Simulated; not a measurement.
# The (100) face of CsCl-type SrCd (6-atom slab): surface electronic structure, part 3 of 5

How far below the vacuum do the levels of the (100) face of CsCl-type SrCd (6-atom slab) lie, and where along the normal do they sit?

DFT, PBEsol, plane-wave PAW, default files, scalar-relativistic (the session's first sound run).

So far, work function, upper face (eV): step 2 (relaxation) 3.73.

### 3. Layer-resolved bands, DOS and potential (continued)

The broadened DOS, unweighted empty DOS by E, zero at the Fermi level; read off at these points:

E (eV), broadened DOS, unweighted empty DOS (states/eV/cell) and a bar:
```
    -0.93       0.00 
    -0.82       0.00 
    -0.72       0.00 
    -0.62       0.01 
    -0.53       0.03 
    -0.42       0.11 
    -0.33       0.31 #
    -0.23       0.71 ##
    -0.12       1.35 ####
    -0.03       2.18 #######
     0.07       3.06 ##########
     0.17       3.82 ############
     0.28       4.37 ##############
     0.38       4.75 ###############
     0.47       4.99 ################
     0.57       5.15 #################
     0.68       5.23 #################
     0.78       5.30 #################
     0.88       5.39 #################
     0.97       5.52 ##################
     1.07       5.63 ##################
     1.18       5.64 ##################
     1.27       5.52 ##################
     1.38       5.36 #################
     1.48       5.27 #################
     1.57       5.37 #################
     1.68       5.69 ##################
     1.77       6.19 ####################
     1.88       6.81 ######################
     1.98       7.51 ########################
     2.08       8.21 ##########################
     2.17       8.81 ############################
     2.27       9.19 ##############################
     2.38       9.31 ##############################
     2.48       9.24 ##############################
     2.58       9.03 #############################
```

The spectra weight each projected shell by its atomic cross section (Dirac–Hartree–Slater) and angular factor, for linear light with the analyser at 0° from the polarisation. Broadening, on top of any smearing of the DOS itself: a Gaussian of 0.1 eV and a Lorentzian of 0.2 eV plus 0 times the binding energy (full widths), Fermi edge at 20 K. Each atom is damped by exp[−depth/(λ cos θ)], θ = 30° from the normal, λ from the universal curve. Curves are cut 10 eV under the photon energy, above any shell that the free atom's threshold puts out of reach, or at the lower edge of the window: 11.2 eV at 21.2 eV, 20.5 eV at 150 eV, 20.5 eV at 400 eV, 20.5 eV at 1486.7 eV and 20.5 eV at 8047.8 eV. A star in tables and legends marks shells that hold the states left over by the projection (5.0 % of the filled ones), a stand-in for orbitals that the files don't project on. Dipole terms alone, which is rough above 3 keV; no background, satellites or final-state effects.

Share of each shell in the spectrum's area (%), by photon energy:

```csv
shell,21.2 eV,150 eV,400 eV,1486.7 eV,8047.8 eV
Cd 5s,0.2,10.5,1.5,2.2,12.6
Cd 5p*,2.1,0.3,0.1,0.2,0.5
Cd 4d,80.4,27.0,78.7,68.1,33.0
Sr 5s,0.9,3.0,0.4,0.6,3.4
Sr 4p,0.0,56.6,18.7,28.7,50.3
Sr 4d*,16.4,2.6,0.6,0.3,0.1
```

Regions along c: top from 13.5 to 20.4 Å, middle from 9.5 to 13.5 Å, bottom from 2.5 to 9.5 Å.

States with weight above 0.08 nearest the zero at M of the zone, within the window kept, -5.7 to 3.4 eV (levels that the program groups as degenerate share a row):

| E (eV) | weight, total | weight, top | weight, middle | weight, bottom |
| --- | --- | --- | --- | --- |
| -2.48 | 1.00 | 0.36 | 0.17 | 0.47 |
| -1.42 | 1.00 | 0.28 | 0.35 | 0.37 |
| -0.69 | 2.00 | 0.19 | 0.94 | 0.87 |
| -0.35 | 2.00 | 0.33 | 0.84 | 0.82 |
| 0.07 | 1.00 | 0.37 | 0.31 | 0.31 |
| 0.28 | 2.00 | 1.80 | 0.18 | 0.01 |
| 1.36 | 1.00 | 0.09 | 0.40 | 0.52 |
| 1.80 | 1.00 | 0.41 | 0.22 | 0.37 |
| 2.26 | 2.00 | 0.00 | 0.05 | 1.94 |
| 2.31 | 1.00 | 0.29 | 0.28 | 0.43 |

States with weight above 0.08 nearest the zero at Γ of the zone, within the window kept, -5.7 to 3.4 eV (levels that the program groups as degenerate share a row):

| E (eV) | weight, total | weight, top | weight, middle | weight, bottom |
| --- | --- | --- | --- | --- |
| -2.11 | 1.00 | 0.21 | 0.30 | 0.49 |
| -0.81 | 1.00 | 0.42 | 0.17 | 0.40 |
| 0.34 | 1.00 | 0.23 | 0.23 | 0.52 |
| 1.04 | 1.00 | 0.10 | 0.25 | 0.62 |
| 1.12 | 1.00 | 0.01 | 0.05 | 0.95 |
| 1.30 | 1.00 | 0.80 | 0.17 | 0.03 |
| 1.59 | 1.00 | 0.12 | 0.78 | 0.10 |
| 2.37 | 2.00 | 0.28 | 0.92 | 0.80 |
| 2.54 | 1.00 | 0.66 | 0.15 | 0.05 |
| 2.90 | 2.00 | 0.68 | 0.46 | 0.87 |

States with weight above 0.08 nearest the zero at X of the zone, within the window kept, -5.7 to 3.4 eV (levels that the program groups as degenerate share a row):

```
E (eV)  weight, total  weight, top  weight, middle  weight, bottom
 -2.22           1.00         0.18            0.48            0.33
 -1.50           1.00         0.38            0.15            0.47
 -0.38           1.00         0.51            0.33            0.17
  0.20           1.00         0.14            0.33            0.53
  0.67           1.00         0.19            0.19            0.62
  0.88           1.00         0.11            0.19            0.70
  1.40           1.00         0.27            0.27            0.46
  1.74           1.00         0.03            0.56            0.41
  1.82           1.00         0.80            0.16            0.04
  2.29           1.00         0.01            0.13            0.84
```

The largest force component on a free atom is 0.034 eV/Å, a little over the usual target of 0.03 eV/Å. At the Fermi level the DOS is 4.43 states/eV a cell.

### 4. With spin–orbit coupling

This step: DFT, PBEsol, plane-wave PAW, default files, with spin-orbit coupling.

Spin–orbit coupling splits and shifts levels of heavy atoms, so the bands are solved again with spinors.

File input.yaml:

```yaml
crystal:
  lattice:
    - [4.003, 0.0, 0.0]
    - [0.0, 4.003, 0.0]
    - [0.0, 0.0, 23.0075]
  atoms:
    - { symbol: Cd, position: [1.0, 1.0, 0.7125519514] }
    - { symbol: Sr, position: [0.5, 0.5, 0.6297384911] }
    - { symbol: Cd, position: [1.0, 1.0, 0.5427623392] }
    - { symbol: Sr, position: [0.5, 0.5, 0.456503314] }
    - { symbol: Cd, position: [1.0, 1.0, 0.369509942] }
    - { symbol: Sr, position: [0.5, 0.5, 0.282516571] }
kpoints:
  mp_grid: { grid: [10, 10, 1] }
  band_path:
    path: [[0.5, 0.5, 0.0], [0.0, 0.0, 0.0], [0.5, 0.0, 0.0], [0.5, 0.5, 0.0]]
    npoints: 20
scf:
  occupations: { method: fermi_dirac, width: 0.05 }
  n_extra_bands: 26
hamiltonian:
  xc: pbesol
  pseudopotentials: { kind: paw_fr }
output:
  forces: true
  write_potential: true
  volumetric_format: []
  fatbands: true
efield:
  axis: 3
  dipole_correction: true
magnetization:
  noncollinear: true
  spin_orbit: true
```

The run is started by

```sh
dft run input.yaml --threads 4 --pin off --max-ram 8192MiB --backend cpu --events-out ev --progress --plain --runs-dir out
```

Numbers of over 12 decimals in the logs are rounded to 6 here.

What it wrote:

```text
[...]
non-collinear run that drives no moment, with spin-orbit: no starting moment large enough to seed its density (crystal.atoms[].spin), no starting occupations that ask for one, no magnetisation constraint and no magnetic field, so the semilocal B_xc is pinned to zero
Crystal: 6 atoms, lattice volume = 368.672 Å³
Basis set: ecut = 420 eV, 7181 PW (Γ), exchange–correlation on 54×54×320 points (8 copies of the dense FFT grid, shifted against one another)
Bands: 116, of which v1, the nominal top of the filled ones, is band 90 counted from 1 (89 counted from 0)
Symmetry: 8 space group operations + 8 with time reversal
[...]
k-points: 21 of 100
Projection manifold: j_resolved (fully-relativistic pseudo-atomic orbitals)
[...]
SCF iter   1: F=—  HF=-35040.251282 eV  |F-HF|=—  |Δ(HF+E_count)|=         —  Δρ=1.86e-2  dr2=1.07e1  dr2_m=0.00e0 (ungated)  ethr=3.10e-3  |M|=0.00e0 ∫|m|=0.00e0 μB  |m|>n=0.0e0 m-floor=0.0e0 τ_xc=0.0e0  β_m=1.00  p=-0.000 e·Å  D=-3.30e-8 V/Å  ΔV_dip=0.00 eV  dr2_dipole=4.26e-2  V_vac-E_F(+/−)=4.97/4.97 eV  ⟨swp⟩=11.9  Hψ=13855  notcnv=0  defer=59
[...]
spin=Noncollinear: LDOS preconditioning applied to the charge; magnetization (m_x, m_y, m_z) channels mix plain (no charge-response kernel on spin).
SCF iter   2: F=—  HF=-35040.656521 eV  |F-HF|=—  |Δ(HF+E_count)|=   4.05e-1  Δρ=2.65e-2  dr2=2.36e1  dr2_m=0.00e0 (ungated)  ethr=3.10e-3  |M|=0.00e0 ∫|m|=0.00e0 μB  |m|>n=0.0e0 m-floor=0.0e0 τ_xc=0.0e0  β_m=0.57  p=-0.295 e·Å  D=-1.45e-1 V/Å  ΔV_dip=3.34 eV  dr2_dipole=1.54e1  V_vac-E_F(+/−)=3.70/0.37 eV  ⟨swp⟩=5.7  Hψ=5641  notcnv=0  defer=294  recentre
[...]
SCF iter  11: F=-35039.012912 eV  HF=-35039.012912 eV  |F-HF|=4.64e-8  |Δ(HF+E_count)|=   1.74e-9  Δρ=2.97e-6  dr2=5.72e-8  dr2_m=0.00e0 (ungated)  ethr=1.11e-10  |M|=0.00e0 ∫|m|=0.00e0 μB  |m|>n=0.0e0 m-floor=0.0e0 τ_xc=0.0e0  p=-0.085 e·Å  D=-4.18e-2 V/Å  ΔV_dip=0.96 eV  dr2_dipole=1.03e-8  V_vac-E_F(+/−)=3.75/2.79 eV  ⟨swp⟩=20.9  Hψ=23080  notcnv=0
[...]
SCF 1 converged in 11 iterations: F = -35039.012912 eV  dr2 = 5.72e-8
[...]
SCF converged after 11 iterations
Magnetization: |M| = 0.0000 μB,  M = (+0.0000, +0.0000, +0.0000) μB
Absolute magnetization: 0.0000 μB (∫|m|)
  site 0: m = (+0.0000, +0.0000, +0.0000) μB, |m| = 0.0000 μB  (R = 1.41 Å)
  site 1: m = (+0.0000, +0.0000, +0.0000) μB, |m| = 0.0000 μB  (R = 1.41 Å)
  site 2: m = (+0.0000, +0.0000, +0.0000) μB, |m| = 0.0000 μB  (R = 1.43 Å)
  site 3: m = (+0.0000, +0.0000, +0.0000) μB, |m| = 0.0000 μB  (R = 1.43 Å)
  site 4: m = (+0.0000, +0.0000, +0.0000) μB, |m| = 0.0000 μB  (R = 1.43 Å)
  site 5: m = (+0.0000, +0.0000, +0.0000) μB, |m| = 0.0000 μB  (R = 1.43 Å)
Free energy (F): -35039.012912 eV
[...]
Internal energy: -35038.975665 eV  (E = F + TS)
E sigma→0 (E₀):  -35038.994289 eV
Entropy (-TS):   -0.037247 eV (-6.208 meV/atom)
Fermi energy:    3.318570 eV
Dipole field:    D = -0.041707 V/Å  (p = -0.084974 e·Å, saw-weighted, corrected)
Work function:   Φ+ = 3.7483 eV   Φ− = 2.7869 eV (in doubt: plateau slope 1.6e-2 eV/Å)
[...]
--- Forces (eV/Å), atoms counted from 1 ---
  atom   1  Cd     0.00000000     0.00000000    -0.00410194
  atom   2  Sr    -0.00000000     0.00000000    -0.03196484
  atom   3  Cd     0.00000000     0.00000000    -0.03294535
  atom   4  Sr     0.00000000     0.00000000     0.00347325
  atom   5  Cd     0.00000000     0.00000000    -0.13351302
  atom   6  Sr     0.00000000     0.00000000     0.19911740
  max |Σ_I F_I| component: 6.55e-5 eV/Å
--- Band table (eV; the first three rows and the last of 21) ---
  k-point 0: bands = [... 86 lower, 2.5149, 2.5149, 3.6636, 3.6636, 4.3579, 4.3579, 4.4478, 4.4478, ... 22 higher]
  k-point 1: bands = [... 86 lower, 2.5921, 2.5931, 3.7176, 3.7274, 4.3601, 4.3803, 4.4255, 4.4297, ... 22 higher]
  k-point 2: bands = [... 86 lower, 2.7944, 2.7958, 3.7309, 3.7761, 3.9176, 3.9343, 4.1366, 4.1694, ... 22 higher]
  k-point 20: bands = [... 86 lower, 2.6780, 2.6780, 2.9306, 2.9306, 3.0123, 3.0123, 3.3958, 3.3958, ... 22 higher]
```

It took 6.4 min on 4 threads of Arm Neoverse V2, shared host; peak memory 3.6 GiB.

This step gave:

| Quantity | Value |
| --- | --- |
| free energy | -35039.0129 eV |
| energy at zero smearing | -35038.9943 eV |
| smearing term TS | 0.03725 eV |
| Fermi energy | 3.319 eV |
| work function, upper face | 3.749 eV |
| work function, lower face | 2.784 eV |

The electronic bands at the labelled points (eV, zero at the Fermi level; # counts the bands kept):

| point | #9 | #10 | #11 | #12 | #13 | #14 | #15 | #16 |
| --- | --- | --- | --- | --- | --- | --- | --- | --- |
| M | -0.64 | -0.64 | -0.39 | -0.39 | -0.31 | -0.31 | 0.08 | 0.08 |
| halfway | 0.05 | 0.06 | 0.27 | 0.28 | 0.37 | 0.39 | 0.48 | 0.48 |
| Γ | -0.80 | -0.80 | 0.34 | 0.34 | 1.04 | 1.04 | 1.13 | 1.13 |
| halfway | -0.44 | -0.44 | -0.01 | 0.02 | 0.42 | 0.47 | 0.72 | 0.76 |
| X | -1.50 | -1.50 | -0.38 | -0.38 | 0.19 | 0.19 | 0.67 | 0.67 |
| halfway | -0.95 | -0.95 | -0.27 | -0.26 | -0.15 | -0.14 | 0.34 | 0.35 |
| M | -0.64 | -0.64 | -0.39 | -0.39 | -0.31 | -0.31 | 0.08 | 0.08 |

Of the projections kept (layer 1, layer 2, layer 3, middle, remaining atoms, not projected), the largest for each band there; the rest of the weight can lie on other orbitals:

```
point                    #9                   #10                 #11                 #12                 #13                 #14                 #15                 #16
    M    not projected 1.00    not projected 1.00  not projected 1.00  not projected 1.00  not projected 1.00  not projected 1.00  not projected 0.69  not projected 0.69
    Γ  remaining atoms 0.39  remaining atoms 0.39  not projected 0.75  not projected 0.75  not projected 1.00  not projected 1.00  not projected 1.00  not projected 1.00
    X          layer 2 0.48          layer 2 0.48  not projected 0.51  not projected 0.51  not projected 1.00  not projected 1.00  not projected 1.00  not projected 1.00
    M    not projected 1.00    not projected 1.00  not projected 1.00  not projected 1.00  not projected 1.00  not projected 1.00  not projected 0.69  not projected 0.69
```

Side by side:

| quantity | this run | base run | difference |
| --- | --- | --- | --- |
| work function, upper face (eV) | 3.7493 | 3.7394 | 0.00990 |
| work function, lower face (eV) | 2.7842 | 2.7817 | 0.00250 |

Of the bands kept, 8 cross the Fermi level on this path (spinor bands, one electron each).

(Continued in part 4 of 5.)

[Logs are printed without paths, hosts, clocks, repeated set-up lines and the standing remarks that a program may print on its own settings, such as how far it seeks lower states.]

[Hosts, paths, dates, database ids (printed as entryN), source tags and the programs' standing remarks are cut or masked in the printed files.]

[Maps of the electrostatic potential energy from the program leave out the sawtooth potential of an applied field or a dipole correction, so their vacuum need not be flat; work functions include it.]
